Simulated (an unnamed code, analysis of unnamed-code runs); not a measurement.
**O_i (8-fold void) in SiO2 (P3_221), charge −2**

One charge state (−2) of a self-interstitial in SiO2 (P3_221), run in a cell of 72 host atoms with 1 O put in.

Method: plane-wave PAW DFT, PBE; relaxation and single points of a defect supercell at fixed charge in a uniform background, in the unnamed code.

## (1) Starting point

The cell holds 73 atoms: 24 Si and 49 O. Its edges and angles: a = 10.042 Å, b = 10.042 Å, c = 11.019 Å, α = 90.0°, β = 90.0°, γ = 120.0°. It derives from SiO2 (space group P3_221). Nearest the centre at fractional (1.000, 0.174, 0.417): O73 at 0.00 Å, O15 at 2.35 Å, O45 at 2.35 Å, O59 at 2.35 Å, O7 at 2.35 Å, O53 at 2.38 Å, O4 at 2.38 Å, Si11 at 2.49 Å. The cell carries charge −2.

As a file:

```xyz
73
Lattice="10.0416 0.0000 0.0000 -5.0208 8.6963 0.0000 0.0000 0.0000 11.0185" Properties=species:S:1:pos:R:3 pbc="T T T"
Si   -1.1961    2.0718    1.8364
Si    1.3143    2.2764    0.0000
Si    2.3923    0.0000    3.6728
O    -1.0719    3.2356    2.9687
O     0.8277    3.6586    4.8051
O     0.2442    1.8021    1.1323
O     1.4385    1.1125    4.3770
O     2.7546    2.5461    0.7042
O     3.3381    0.6895    2.5406
Si   -1.1961    2.0718    7.3457
Si    1.3143    2.2764    5.5093
Si    2.3923    0.0000    9.1821
O    -1.0719    3.2356    8.4779
O     0.8277    3.6586   10.3144
O     0.2442    1.8021    6.6415
O     1.4385    1.1125    9.8863
O     2.7546    2.5461    6.2134
O     3.3381    0.6895    8.0499
Si   -3.7066    6.4199    1.8364
Si   -1.1961    6.6245    0.0000
Si   -0.1181    4.3482    3.6728
O    -3.5823    7.5838    2.9687
O    -1.6827    8.0068    4.8051
O    -2.2662    6.1502    1.1323
O    -1.0719    5.4607    4.3770
O     0.2442    6.8943    0.7042
O     0.8277    5.0377    2.5406
Si   -3.7066    6.4199    7.3457
Si   -1.1961    6.6245    5.5093
Si   -0.1181    4.3482    9.1821
O    -3.5823    7.5838    8.4779
O    -1.6827    8.0068   10.3144
O    -2.2662    6.1502    6.6415
O    -1.0719    5.4607    9.8863
O     0.2442    6.8943    6.2134
O     0.8277    5.0377    8.0499
Si    3.8247    2.0718    1.8364
Si    6.3351    2.2764    0.0000
Si    7.4131    0.0000    3.6728
O     3.9489    3.2356    2.9687
O     5.8485    3.6586    4.8051
O     5.2650    1.8021    1.1323
O     6.4593    1.1125    4.3770
O     7.7754    2.5461    0.7042
O     8.3589    0.6895    2.5406
Si    3.8247    2.0718    7.3457
Si    6.3351    2.2764    5.5093
Si    7.4131    0.0000    9.1821
O     3.9489    3.2356    8.4779
O     5.8485    3.6586   10.3144
O     5.2650    1.8021    6.6415
O     6.4593    1.1125    9.8863
O     7.7754    2.5461    6.2134
O     8.3589    0.6895    8.0499
Si    1.3143    6.4199    1.8364
Si    3.8247    6.6245    0.0000
Si    4.9027    4.3482    3.6728
O     1.4385    7.5838    2.9687
O     3.3381    8.0068    4.8051
O     2.7546    6.1502    1.1323
O     3.9489    5.4607    4.3770
O     5.2650    6.8943    0.7042
O     5.8485    5.0377    2.5406
Si    1.3143    6.4199    7.3457
Si    3.8247    6.6245    5.5093
Si    4.9027    4.3482    9.1821
O     1.4385    7.5838    8.4779
O     3.3381    8.0068   10.3144
O     2.7546    6.1502    6.6415
O     3.9489    5.4607    9.8863
O     5.2650    6.8943    6.2134
O     5.8485    5.0377    8.0499
O     9.1692    1.5110    4.5911
```

The host's dielectric constants go in as inputs: (2.49, 2.49, 2.52) for the electrons alone, (4.63, 4.63, 4.85) with the ions, from a response run on this crystal (DFPT, PBEsol) at that run's own cell.

The cell's shortest repeat is 10.0 Å.

Spin is on, and the cell's moment is fixed at 2 μB.

## (2) Relaxation, PBE

Each atom starts 0.05 Å or so off its site in a random direction: a symmetric start keeps its symmetry, and would miss off-centre moves and Jahn–Teller distortions. Forces are taken at the zone centre alone. The cell holds 2 electrons more than the neutral one, with a uniform background that keeps it neutral on the whole. The moment is locked at 2 μB to get this spin state; other moments, where tried, are runs of their own.

Input file qm2_M2.relax_smeared/input.yaml:

```yaml
crystal:
  lattice:
    - [5.02081909, 0.0, 0.0]
    - [-2.51040954, 4.34815688, 0.0]
    - [0.0, 0.0, 5.50927426]
  atoms:
    - { symbol: Si, position: [0.0, 0.47647467, 0.33333333] }
    - { symbol: Si, position: [0.52352533, 0.52352533, 0.0] }
    - { symbol: Si, position: [0.47647467, 0.0, 0.66666667] }
    - { symbol: O, position: [0.15858011, 0.74413721, 0.53885049] }
    - { symbol: O, position: [0.5855571, 0.84141989, 0.87218382] }
    - { symbol: O, position: [0.25586279, 0.4144429, 0.20551716] }
    - { symbol: O, position: [0.4144429, 0.25586279, 0.79448284] }
    - { symbol: O, position: [0.84141989, 0.5855571, 0.12781618] }
    - { symbol: O, position: [0.74413721, 0.15858011, 0.46114951] }
  supercell: [2, 2, 2]
  defects:
    - { interstitial: { symbol: O, position: [1.0, 0.173757, 0.416667] } }
total_charge: -2
basis:
  ecutwfc: 420
  xc_grid: 2
hamiltonian:
  xc: pbe
  pseudopotentials: { kind: paw, paw: { folder: soft_1 } }
kpoints:
  mp_grid: { grid: [1, 1, 1] }
magnetization:
  spin_polarized: true
  initial_magnetization: 2
  spin_locking: { lock_magnetization: hard }
scf:
  occupations: { method: fermi_dirac, width: 0.01 }
  max_iter: 80
output:
  forces: true
  charged_corrections: { epsilon: [2.49, 2.49, 2.52], static_epsilon: [4.63, 4.63, 4.85] }
relax:
  f_tol: 0.01
  max_steps: 80
  random_displacement: { amplitude: 0.05, seed: 793 }
checkpoint:
  write: "../qm2_M2.relax_smeared.run"
  compress: false
  write_wavefunctions: true
  write_every: 100000
```

Launch:

```
> dft run input.yaml --threads 4 --pin off --max-ram 7536MiB --backend cpu --events-out ev --progress --plain --runs-dir out
```

Numbers of over 12 decimals in the logs are rounded to 6 here.

What it wrote:

```text
[... repeated set-up lines and file paths are left out, and long positions are rounded to six places ...]
Engine: dft, aarch64-unknown-linux-gnu
Pseudopotentials: kind: paw
Pseudopotential: Si, paw, valence charge 4, recommended cutoff 420 eV (normal), soft_1/Si.paw
Pseudopotential: O, paw, valence charge 6, recommended cutoff 420 eV (normal), soft_1/O.paw
Functional definition: PBE
  parameter kappa = 0.804
  parameter beta = 0.066725
  exchange = pbe_x(kappa = kappa, mu = beta*pi^2/3)
  correlation = pbe_c(beta = beta)
Crystal: 73 atoms, lattice volume = 962.197 Å³
Basis set: ecut = 420 eV, 18793 PW (Γ), exchange–correlation on 144×144×150 points (8 copies of the dense FFT grid, shifted against one another)
Bands: 270, of which v1, the nominal top of the filled ones, is band 196 counted from 1 (195 counted from 0)
Symmetry: 1 space group operations
k-points: 1
Non-local potential: Si, projectors of the file, l = 0: 2, l = 1: 2, l = 2: 1
Non-local potential: O, projectors of the file, l = 0: 2, l = 1: 2, l = 2: 1
PAW form: soft (Blöchl's): semilocal exchange-correlation on the pseudo side does not see the compensation charge
PAW one-centre angular grid: Si, 110 points (default); XC on 64 Gauss nodes
PAW one-centre angular grid: O, 110 points (default); XC on 64 Gauss nodes
Initial density: superposition of atomic densities (chi_scale 0.1, normalization cell, long waves kept (reshape's long-wave potential 0.19 eV rms))
Starting moments: Σ|m| = 2 μB on 73 of 73 sites
Initial wavefunctions: pseudopotential atomic-orbital guess
Functional: x = pbe(κ = 0.804, μ = 0.219515), c = pbe(β = 0.066725)
SCF iter   1: F=—  HF=-43155.938648 eV  |F-HF|=—  |Δ(HF+E_count)|=         —  Δρ=6.18e-2 (↑5.98e-2 ↓6.18e-2)  dr2=1.25e2  dr2_m=9.93e-1  M=2.000 μB ∫|m|=2.004 μB  β_m=0.30  ethr=3.10e-3  ⟨swp⟩=6.0  Hψ=2408  notcnv=0  defer=51
preconditioner: auto → Resta (q_TF=auto, 2.349 Å⁻¹)  ε∞=3.2  [insulator: Δε(μ)=0.038 eV  Ē_g=13.875 eV  σ=0.010 eV  W_gap=0.74  n_scr=212 (ndim 8)  ℏωp=20.6 eV  f_vac=0.016  D(μ)=22.54/eV (n_scr^D=144)  ε∞_Penn≈3.2]
spin=Collinear: Resta preconditioning applied to the charge; magnetization (m = ρ↑ − ρ↓) channel mixes plain (no charge-response kernel on spin).
SCF iter   2: F=—  HF=-43128.356785 eV  |F-HF|=—  |Δ(HF+E_count)|=    2.76e1  Δρ=3.07e-2 (↑2.84e-2 ↓3.07e-2)  dr2=2.90e1  dr2_m=6.00e-1  M=2.000 μB ∫|m|=2.012 μB  β_m=0.42  ethr=3.10e-3  ⟨swp⟩=3.0  Hψ=1034  notcnv=0  defer=136
SCF iter   3: F=—  HF=-43122.730236 eV  |F-HF|=—  |Δ(HF+E_count)|=    5.63e0  Δρ=1.29e-2 (↑1.21e-2 ↓1.29e-2)  dr2=2.70e0  dr2_m=1.13e-1  M=2.000 μB ∫|m|=2.054 μB  β_m=0.67  ethr=3.10e-3  ⟨swp⟩=2.5  Hψ=886  notcnv=0  defer=136
SCF iter   4: F=—  HF=-43122.919640 eV  |F-HF|=—  |Δ(HF+E_count)|=   1.89e-1  Δρ=1.83e-3 (↑1.83e-3 ↓1.76e-3)  dr2=1.07e-1  dr2_m=3.46e-3  M=2.000 μB ∫|m|=2.082 μB  β_m=0.65  ethr=6.88e-4  ⟨swp⟩=2.5  Hψ=822  notcnv=0  defer=136
SCF iter   5: F=—  HF=-43122.946744 eV  |F-HF|=—  |Δ(HF+E_count)|=   2.71e-2  Δρ=7.49e-4 (↑6.62e-4 ↓7.49e-4)  dr2=1.77e-2  dr2_m=2.49e-4  M=2.000 μB ∫|m|=2.082 μB  β_m=0.72  ethr=2.74e-5  ⟨swp⟩=3.0  Hψ=831  notcnv=0  defer=136
SCF iter   6: F=—  HF=-43122.962525 eV  |F-HF|=—  |Δ(HF+E_count)|=   1.58e-2  Δρ=3.30e-4 (↑3.30e-4 ↓3.23e-4)  dr2=3.30e-3  dr2_m=1.84e-5  M=2.000 μB ∫|m|=2.081 μB  β_m=0.79  ethr=4.51e-6  ⟨swp⟩=3.0  Hψ=824  notcnv=0  defer=136
SCF iter   7: F=—  HF=-43122.966107 eV  |F-HF|=—  |Δ(HF+E_count)|=   3.58e-3  Δρ=1.12e-4 (↑1.11e-4 ↓1.12e-4)  dr2=3.32e-4  dr2_m=6.82e-6  M=2.000 μB ∫|m|=2.080 μB  β_m=0.74  ethr=8.41e-7  ⟨swp⟩=2.0  Hψ=712  notcnv=0  defer=136
SCF iter   8: F=—  HF=-43122.965606 eV  |F-HF|=—  |Δ(HF+E_count)|=   5.01e-4  Δρ=4.70e-5 (↑3.57e-5 ↓4.70e-5)  dr2=4.45e-5  dr2_m=2.28e-6  M=2.000 μB ∫|m|=2.080 μB  β_m=0.80  ethr=8.46e-8  ⟨swp⟩=2.0  Hψ=840  notcnv=0  defer=136
SCF iter   9: F=—  HF=-43122.965680 eV  |F-HF|=—  |Δ(HF+E_count)|=   7.40e-5  Δρ=1.41e-5 (↑1.15e-5 ↓1.41e-5)  dr2=4.19e-6  dr2_m=2.64e-7  M=2.000 μB ∫|m|=2.080 μB  β_m=0.81  ethr=1.13e-8  ⟨swp⟩=2.5  Hψ=709  notcnv=0  defer=136
SCF iter  10: F=-43122.965688 eV  HF=-43122.965687 eV  |F-HF|=1.23e-7  |Δ(HF+E_count)|=   7.33e-6  Δρ=6.44e-6 (↑4.95e-6 ↓6.44e-6)  dr2=7.72e-7  dr2_m=4.66e-8  M=2.000 μB ∫|m|=2.080 μB  ethr=6.38e-10  ⟨swp⟩=4.0  Hψ=1613  notcnv=0
SCF 1 converged in 10 iterations: F = -43122.965688 eV  dr2 = 7.72e-7
  greatest PAW one-centre occupation: 0.884 electrons in one spin orbital (limit 2), on the O atom at site 72 (counted from 0), in its partial waves of l = 0
relax step   1: F+E_penalty+E_count = -43122.96568760 eV  Δ(F+E_penalty+E_count) = +0.000e0 eV  max|allowed force component| = 4.244e0 eV/Å  Δτ_max = 0.0000 Å  (10 SCF iters, dr2 threshold 2.50e-6 eV, accepted)
[... the SCF cycles and remarks between the steps are left out from here to the last step ...]
relax step   2: F+E_penalty+E_count = -43125.38972846 eV  Δ(F+E_penalty+E_count) = -2.424e0 eV  max|allowed force component| = 2.958e0 eV/Å  Δτ_max = 0.1014 Å  (14 SCF iters, dr2 threshold 1.00e-4 eV, accepted)
relax step   3: F+E_penalty+E_count = -43127.44113164 eV  Δ(F+E_penalty+E_count) = -2.051e0 eV  max|allowed force component| = 1.478e0 eV/Å  Δτ_max = 0.1948 Å  (10 SCF iters, dr2 threshold 1.00e-4 eV, accepted)
relax step   4: F+E_penalty+E_count = -43127.89168821 eV  Δ(F+E_penalty+E_count) = -4.506e-1 eV  max|allowed force component| = 7.748e-1 eV/Å  Δτ_max = 0.2000 Å  (10 SCF iters, dr2 threshold 1.00e-4 eV, accepted)
relax step   5: F+E_penalty+E_count = -43128.03191298 eV  Δ(F+E_penalty+E_count) = -1.402e-1 eV  max|allowed force component| = 5.562e-1 eV/Å  Δτ_max = 0.0789 Å  (9 SCF iters, dr2 threshold 1.00e-4 eV, accepted)
relax step   6: F+E_penalty+E_count = -43128.12707659 eV  Δ(F+E_penalty+E_count) = -9.516e-2 eV  max|allowed force component| = 8.968e-1 eV/Å  Δτ_max = 0.1593 Å  (8 SCF iters, dr2 threshold 8.51e-5 eV, accepted)
relax step   7: F+E_penalty+E_count = -43128.18967703 eV  Δ(F+E_penalty+E_count) = -6.260e-2 eV  max|allowed force component| = 3.028e-1 eV/Å  Δτ_max = 0.0577 Å  (7 SCF iters, dr2 threshold 1.00e-4 eV, accepted)
relax step   8: F+E_penalty+E_count = -43128.27951494 eV  Δ(F+E_penalty+E_count) = -8.984e-2 eV  max|allowed force component| = 4.353e-1 eV/Å  Δτ_max = 0.2000 Å  (9 SCF iters, dr2 threshold 1.04e-5 eV, accepted)
relax step   9: F+E_penalty+E_count = -43128.36635492 eV  Δ(F+E_penalty+E_count) = -8.684e-2 eV  max|allowed force component| = 2.980e-1 eV/Å  Δτ_max = 0.2000 Å  (9 SCF iters, dr2 threshold 2.16e-5 eV, accepted)
[...]
relax step  19: F+E_penalty+E_count = -43128.69559822 eV  Δ(F+E_penalty+E_count) = +7.489e-4 eV  max|allowed force component| = 4.982e-1 eV/Å  Δτ_max = 0.0895 Å  (6 SCF iters, dr2 threshold 1.00e-4 eV, rejected (line search))
relax step  20: F+E_penalty+E_count = -43128.74772470 eV  Δ(F+E_penalty+E_count) = -5.138e-2 eV  max|allowed force component| = 2.135e-1 eV/Å  Δτ_max = 0.0448 Å  (9 SCF iters, accepted)
relax step  21: F+E_penalty+E_count = -43128.76459318 eV  Δ(F+E_penalty+E_count) = -1.687e-2 eV  max|allowed force component| = 7.571e-2 eV/Å  Δτ_max = 0.0746 Å  (8 SCF iters, dr2 threshold 5.48e-6 eV, accepted)
relax step  22: F+E_penalty+E_count = -43128.76533256 eV  Δ(F+E_penalty+E_count) = -7.394e-4 eV  max|allowed force component| = 7.171e-2 eV/Å  Δτ_max = 0.0164 Å  (7 SCF iters, dr2 threshold 6.89e-7 eV, accepted)
relax step  23: F+E_penalty+E_count = -43128.76601327 eV  Δ(F+E_penalty+E_count) = -6.807e-4 eV  max|allowed force component| = 1.416e-2 eV/Å  Δτ_max = 0.0151 Å  (6 SCF iters, dr2 threshold 6.47e-7 eV, accepted)
SCF iter   1: F=—  HF=-43128.766698 eV  |F-HF|=—  |Δ(HF+E_count)|=         —  Δρ=2.30e-4 (↑1.55e-4 ↓2.30e-4)  dr2=4.33e-4  dr2_m=1.49e-4  M=2.000 μB ∫|m|=2.077 μB  β_m=0.30  ethr=1.15e-6  ⟨swp⟩=4.5  Hψ=1285  notcnv=0  defer=136
SCF iter   2: F=—  HF=-43128.766703 eV  |F-HF|=—  |Δ(HF+E_count)|=   5.15e-6  Δρ=1.66e-4 (↑1.14e-4 ↓1.66e-4)  dr2=2.35e-4  dr2_m=7.93e-5  M=2.000 μB ∫|m|=2.077 μB  β_m=0.65  ethr=1.11e-7  ⟨swp⟩=2.0  Hψ=868  notcnv=0  defer=136
SCF iter   3: F=—  HF=-43128.766746 eV  |F-HF|=—  |Δ(HF+E_count)|=   4.28e-5  Δρ=3.63e-5 (↑3.30e-5 ↓3.63e-5)  dr2=3.18e-5  dr2_m=4.41e-7  M=2.000 μB ∫|m|=2.077 μB  β_m=0.54  ethr=5.99e-8  ⟨swp⟩=2.0  Hψ=788  notcnv=0  defer=136
SCF iter   4: F=—  HF=-43128.766078 eV  |F-HF|=—  |Δ(HF+E_count)|=   6.68e-4  Δρ=1.34e-5 (↑1.24e-5 ↓1.34e-5)  dr2=3.09e-6  dr2_m=1.17e-7  M=2.000 μB ∫|m|=2.077 μB  β_m=0.77  ethr=8.12e-9  ⟨swp⟩=2.0  Hψ=700  notcnv=0  defer=136
SCF iter   5: F=—  HF=-43128.766078 eV  |F-HF|=—  |Δ(HF+E_count)|=   3.89e-7  Δρ=1.23e-5 (↑8.11e-6 ↓1.23e-5)  dr2=3.24e-6  dr2_m=1.08e-7  M=2.000 μB ∫|m|=2.077 μB  β_m=0.77  ethr=7.88e-10  ⟨swp⟩=2.5  Hψ=788  notcnv=0  defer=136
SCF iter   6: F=—  HF=-43128.766078 eV  |F-HF|=—  |Δ(HF+E_count)|=   4.96e-7  Δρ=3.03e-6 (↑2.44e-6 ↓3.03e-6)  dr2=2.27e-7  dr2_m=6.45e-9  M=2.000 μB ∫|m|=2.077 μB  β_m=0.71  ethr=7.88e-10  ⟨swp⟩=2.5  Hψ=783  notcnv=0  defer=136
SCF iter   7: F=-43128.766078 eV  HF=-43128.766078 eV  |F-HF|=1.29e-9  |Δ(HF+E_count)|=   4.42e-8  Δρ=7.40e-7 (↑7.10e-7 ↓7.40e-7)  dr2=1.56e-8  dr2_m=3.50e-10  M=2.000 μB ∫|m|=2.077 μB  ethr=2.55e-11  ⟨swp⟩=4.0  Hψ=1618  notcnv=0
SCF 24 converged in 7 iterations: F = -43128.766078 eV  dr2 = 1.56e-8
relax step  24: F+E_penalty+E_count = -43128.76607764 eV  Δ(F+E_penalty+E_count) = -6.437e-5 eV  max|allowed force component| = 4.546e-3 eV/Å  Δτ_max = 0.0052 Å  (7 SCF iters, accepted)
NSCF: frozen V_eff on 1 k-points
the band table was solved once a step of the walk had ended and its energy, with any forces and stress, was formed, with the checks that follow a solve (2657 applications of the Hamiltonian). They found nothing against the state; [...]
SCF converged after 7 iterations
Stability checked in part: among states of this total moment the steps that led to this state did not find it unstable. No probe was made; neither looks for a lower state of another moment (fixed_total_moment; see scf.lower_state_search)
Magnetization: 2.0000 μB (197.0000 up, 195.0000 down)
Absolute magnetization: 2.0782 μB (∫|ρ↑−ρ↓|, with the PAW one-centre terms)
Spin contamination: 0.0034 ħ² per cell (⟨S²⟩ above its minimum at these occupations)
Per-site moments (μB) at R_I (Å): [(0.00269595, 0.670751), (0.00261497, 0.670204), (0.00199194, 0.659657), [... 70 left out ...]
Free energy (F): -43128.766078 eV
Harris-Foulkes:  -43128.766078 eV  (|F-HF|=1.29e-9)
Internal energy: -43128.766078 eV  (E = F + TS)
E sigma→0 (E₀):  -43128.766078 eV
Fermi energy:    6.099968 (↑ 8.595898, ↓ 3.625112) eV
--- Per-component energies (eV) ---
  E_band       = -1804.010379
  E_kinetic    = 9497.820645
  E_local      = -24503.692683  (includes V_loc(G=0)·N_el)
  E_nonlocal   = 3086.610662
  E_hartree    = 9011.555974
  E_xc         = -4905.186931
  E_vxc        = -5679.104476  (∫ρ·V_xc dr)
  E_paw        = -20303.610906  (= ΣΔE_a)
  E_vpaw       = -2228.796517  (= ΣTr[D̂ρ^β])
  E_aug_tail   = 0.040679  (compensation charges beyond the density's cutoff)
  E_ewald      = -15012.303517
  E_smearing   = -0.000000  (= −TS)
  E_closure    = -0.000000  (closes the sum)
  E_deformation_potential = -22.590567  (in the stress; not in F)
  Σ components = -43128.766078   (vs F -43128.766078, Δ=0.00e0)
--- Forces (eV/Å), atoms counted from 1 ---
  atom   1  Si     0.00000683     0.00004540    -0.00027310
  atom   2  Si     0.00106096    -0.00103407     0.00082000
  [... 1 atom left out ...]
  atom   4  O      0.00031718     0.00077948     0.00048707
  atom   5  O     -0.00038175    -0.00199766    -0.00001806
  [... 1 atom left out ...]
  atom   7  O     -0.00053708     0.00107968     0.00269847
  [... 3 atoms left out ...]
  atom  11  Si    -0.00306441     0.00274762    -0.00189814
  [... 3 atoms left out ...]
  atom  15  O      0.00454575    -0.00288978     0.00233522
  [... 23 atoms left out ...]
  atom  39  Si     0.00019898     0.00018099     0.00032561
  [... 5 atoms left out ...]
  atom  45  O     -0.00026270    -0.00047519     0.00071025
  [... 7 atoms left out ...]
  atom  53  O      0.00197114    -0.00073080     0.00076017
  [... 5 atoms left out ...]
  atom  59  O     -0.00016775     0.00093953     0.00003180
  [... 13 atoms left out ...]
  atom  73  O     -0.00064234    -0.00419393     0.00048729
  max |Σ_I F_I| component: 1.34e-5 eV/Å
--- Charged-cell corrections in eV (Makov–Payne, q = -2.000 e, ε = [4.630, 4.630, 4.850]) ---
  F (periodic)     = -43128.766078  (uncorrected; the corrections below are reported, never added to it)
  E_corr1          = +1.762405  (monopole, q²α_M/2ε̄L, of the cell on which ε is isotropic)
  F Makov-Payne    = -43127.003672  (F + E_corr1; no measured alignment; for a localised charge, not one spread in a band: unchecked)
  no potential alignment in this run, which stands beside a crystal: run the host's input off dft write-host-input, and read the two finished runs by dft place-levels (neither reads a slab, a wire or a sheet, whose cell leaves a vacuum)
--- Band table (eV) ---
  k-point 0 ↑: bands = ["-17.1998", "-16.8058", "-16.7822", "-16.7745", [... 262 left out ...] "13.6695", "13.6894", "13.7186", "13.8451"]
  k-point 0 ↓: bands = ["-17.1759", "-16.7798", "-16.7628", "-16.7602", [... 262 left out ...] "13.7077", "13.7302", "13.7567", "13.8853"]
--- Relaxed structure (24 steps of the walk, 23 accepted, 0 SCFs on fresh bases) ---
  F+E_penalty+E_count = -43128.76607764 eV   max|allowed force component| = 4.546e-3 eV/Å
  atoms:
    - { symbol: Si, position: [-0.002753, 0.239146, 0.165395] }
    - { symbol: Si, position: [0.257554, 0.261835, -0.003723] }
    [... 1 atom left out ...]
    - { symbol: O, position: [0.079353, 0.374419, 0.266420] }
    - { symbol: O, position: [0.290261, 0.418428, 0.435948] }
    [... 1 atom left out ...]
    - { symbol: O, position: [0.226420, 0.146450, 0.375555] }
    [... 3 atoms left out ...]
    - { symbol: Si, position: [0.248769, 0.252665, 0.501556] }
    [... 3 atoms left out ...]
    - { symbol: O, position: [0.213337, 0.301896, 0.652981] }
    [... 23 atoms left out ...]
    - { symbol: Si, position: [0.735929, -0.002629, 0.332279] }
    [... 5 atoms left out ...]
    - { symbol: O, position: [0.871114, 0.079487, 0.230402] }
    [... 7 atoms left out ...]
    - { symbol: O, position: [0.931602, 0.302298, 0.566048] }
    [... 5 atoms left out ...]
    - { symbol: O, position: [0.781183, 0.904065, 0.428569] }
    [... 13 atoms left out ...]
    - { symbol: O, position: [0.059997, 0.136005, 0.542567] }
```

Run time: 5.7 min. Hardware: 4 threads of Arm Neoverse V1, shared host; peak memory 1.7 GiB.

The steps of the relaxation (22 of 24):

| step | energy less that of the first step (eV) | largest force component (eV/Å) |
| --- | --- | --- |
| 1 | 0.0000 | 4.2439 |
| 2 | -2.4240 | 2.9578 |
| 3 | -4.4754 | 1.4775 |
| 4 | -4.9260 | 0.7748 |
| 5 | -5.0662 | 0.5562 |
| 6 | -5.1614 | 0.8968 |
| 8 | -5.3138 | 0.4353 |
| 9 | -5.4007 | 0.2980 |
| 10 | -5.4708 | 0.3005 |
| 11 | -5.5298 | 0.3572 |
| 12 | -5.5874 | 0.1588 |
| 13 | -5.6293 | 0.0925 |
| 14 | -5.6573 | 0.1388 |
| 15 | -5.6592 | 0.3676 |
| 16 | -5.6621 | 0.2905 |
| 17 | -5.6792 | 0.7996 |
| 19 | -5.7299 | 0.4982 |
| 20 | -5.7820 | 0.2135 |
| 21 | -5.7989 | 0.0757 |
| 22 | -5.7996 | 0.0717 |
| 23 | -5.8003 | 0.0142 |
| 24 | -5.8004 | 0.0045 |

Relaxation step 19 was tried and not accepted.

The atoms that moved most (Å, from the sites as typed, ahead of the random displacement, the mean shift of all atoms taken out):

```csv
atom,dx,dy,dz,length
O73,0.793,-0.322,1.389,1.631
O15,0.383,0.829,0.555,1.069
O7,0.101,0.167,-0.238,0.307
O17,0.073,-0.224,-0.170,0.290
O36,-0.161,0.144,0.077,0.229
O13,-0.208,0.030,0.059,0.218
Si10,0.191,0.054,-0.061,0.208
O9,0.019,-0.133,-0.153,0.203
```

The largest force component ends at 0.0045 eV/Å, within the tolerance of 0.01 eV/Å. The energy fell by 5.80 eV, counted from the randomly displaced start.

Neighbours of O73 at the end:

```csv
atom,distance (Å)
Si11,1.717
Si10,1.854
O15,2.015
O7,2.453
O54,2.560
O53,2.583
O5,2.866
O59,2.884
```

Among the atoms that came to bonding distance: Si10–O73 1.85 Å (from 2.83); Si11–O73 1.72 Å (from 2.49).

(Part 1 of 2 ends here.)

[Logs are printed without paths, hosts, clocks, repeated set-up lines and the standing remarks that a program may print on its own settings, such as how far it seeks lower states.]

[Hosts, paths, dates, database ids (printed as entryN), source tags and the programs' standing remarks are cut or masked in the printed files.]

[A defect's name tells the site on which it was built; relaxed atoms can leave that site.]

[For some hosts the program warned that the k-mesh of the response run may be too coarse for force constants and the static dielectric constant; such warnings are not shown here.]
